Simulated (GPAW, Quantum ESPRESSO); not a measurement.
Consider Cu2O (Cuprite, Pn-3m).

```
Cu O
1.0
     4.26000    0.00000    0.00000
     0.00000    4.26000    0.00000
     0.00000    0.00000    4.26000
Cu O
4 2
Direct
  0.75000 0.25000 0.75000
  0.75000 0.75000 0.25000
  0.25000 0.75000 0.75000
  0.25000 0.25000 0.25000
  0.50000 0.50000 0.50000
  0.00000 0.00000 0.00000
```

Absorber: atom 1, with 2 O at 1.84 Å (linear, site symmetry -3m). Method: GPAW, PBE, full core hole (charged cell), 24-atom cell with 7.4 Å between holes, 3×3×3 k points, dipole transitions, Gaussian full width 0.9 eV up to 4 eV, rising linearly to 3.5 eV at 25 eV.

The database entry behind the starting cell differs from later determinations by our own check (0.1 to 0.3 % short, probably kX units), so it need not match the best structure at ambient conditions.

Q: Where do the maxima of the Cu L₃ edge fall?

Main maxima up to 30 eV above the zero (height): 0.9 eV (1.85), 3.6 eV (0.83), 4.9 eV (1.03), 6.7 eV (0.88), 13.0 eV (1.42) and 22.4 eV (2.14). At an L edge the dipole rule selects empty d and s states; the absorber's d shell is nominally full, so the onset shows only d character mixed into the empty bands. The total-energy difference plus the lowest empty eigenvalue puts the zero at 936.25 eV. One term is added: −6.53 eV, a third of the tabulated L₂–L₃ splitting, since the scalar-relativistic hole is their mean. The photon energy is then 929.72 eV. The tabulated edge of the element is 932.7 eV. The functional and the charged cell's background leave an error of a few eV in such absolute values.

The Cu L₃ spectrum (energy from the lowest empty level; intensity scaled to a mean of 1 over the first 20 eV):

```csv
E (eV),intensity
-2.0,0.00
-1.0,0.00
0.0,0.47
1.0,1.82
2.0,1.08
3.0,0.76
4.0,0.78
5.0,1.02
6.0,0.69
7.0,0.82
8.0,0.65
9.0,0.70
10.0,0.63
11.0,0.68
12.0,1.13
13.0,1.42
14.0,1.26
15.0,0.98
16.0,0.90
17.0,1.02
18.0,1.18
19.0,1.33
20.0,1.57
21.0,1.90
22.0,2.12
23.0,2.09
24.0,1.89
25.0,1.64
26.0,1.48
27.0,1.44
28.0,1.42
29.0,1.34
30.0,1.24
31.0,1.22
32.0,1.27
```

The hole lies in one spin channel, while the script sums the empty states of both and takes the lower zero; where the two channels are split, this blurs and shifts the curve. Only the L₃ part is meant: spin–orbit coupling of the core level isn't computed and the L₂ copy isn't added. The starting moments shrank to 0.00 μB or less, so this is hardly a magnetic state. The mesh is coarse (0.35 Å⁻¹ between points), so small maxima may be mesh ripples. Lifetime broadening is put in by hand, and intensities beyond about 20 eV depend on it and on the partial waves. The structure is a published determination, not relaxed.

Measured cost of the runs behind these results (GPAW, PBE, spin-polarised, Cu2O, cutoff 500 eV), all on 4 MPI ranks of Arm Neoverse V1, shared host:

| run | atoms | k-mesh | spectrum's k-mesh | empty bands | core hole | wall time |
| --- | --- | --- | --- | --- | --- | --- |
| SCF | 6 | 6×6×6 | – | – | – | 36 s |
| core-level spectrum | 24 | 3×3×3 | 3×3×3 | 186 | FCH | 12 min |

[Banner, clock and machine lines of the logs are left out without a mark of their own.]

[Logs are printed without paths, hosts, clocks, repeated set-up lines and the standing remarks that a program may print on its own settings, such as how far it seeks lower states.]

[Hosts, paths, dates, database ids (printed as entryN), source tags and the programs' standing remarks are cut or masked in the printed files.]

[Lists of maxima count a maximum above −3 eV only where it reaches 4 % of the highest in the window and stands out from its surroundings by 2 % of it (1.5 % where it reaches 55 %); shoulders and weaker maxima are passed over, and of the rest the first, up to two pre-edge ones and the few strongest are named.]

[This study's Quantum ESPRESSO runs used version 7.5.]
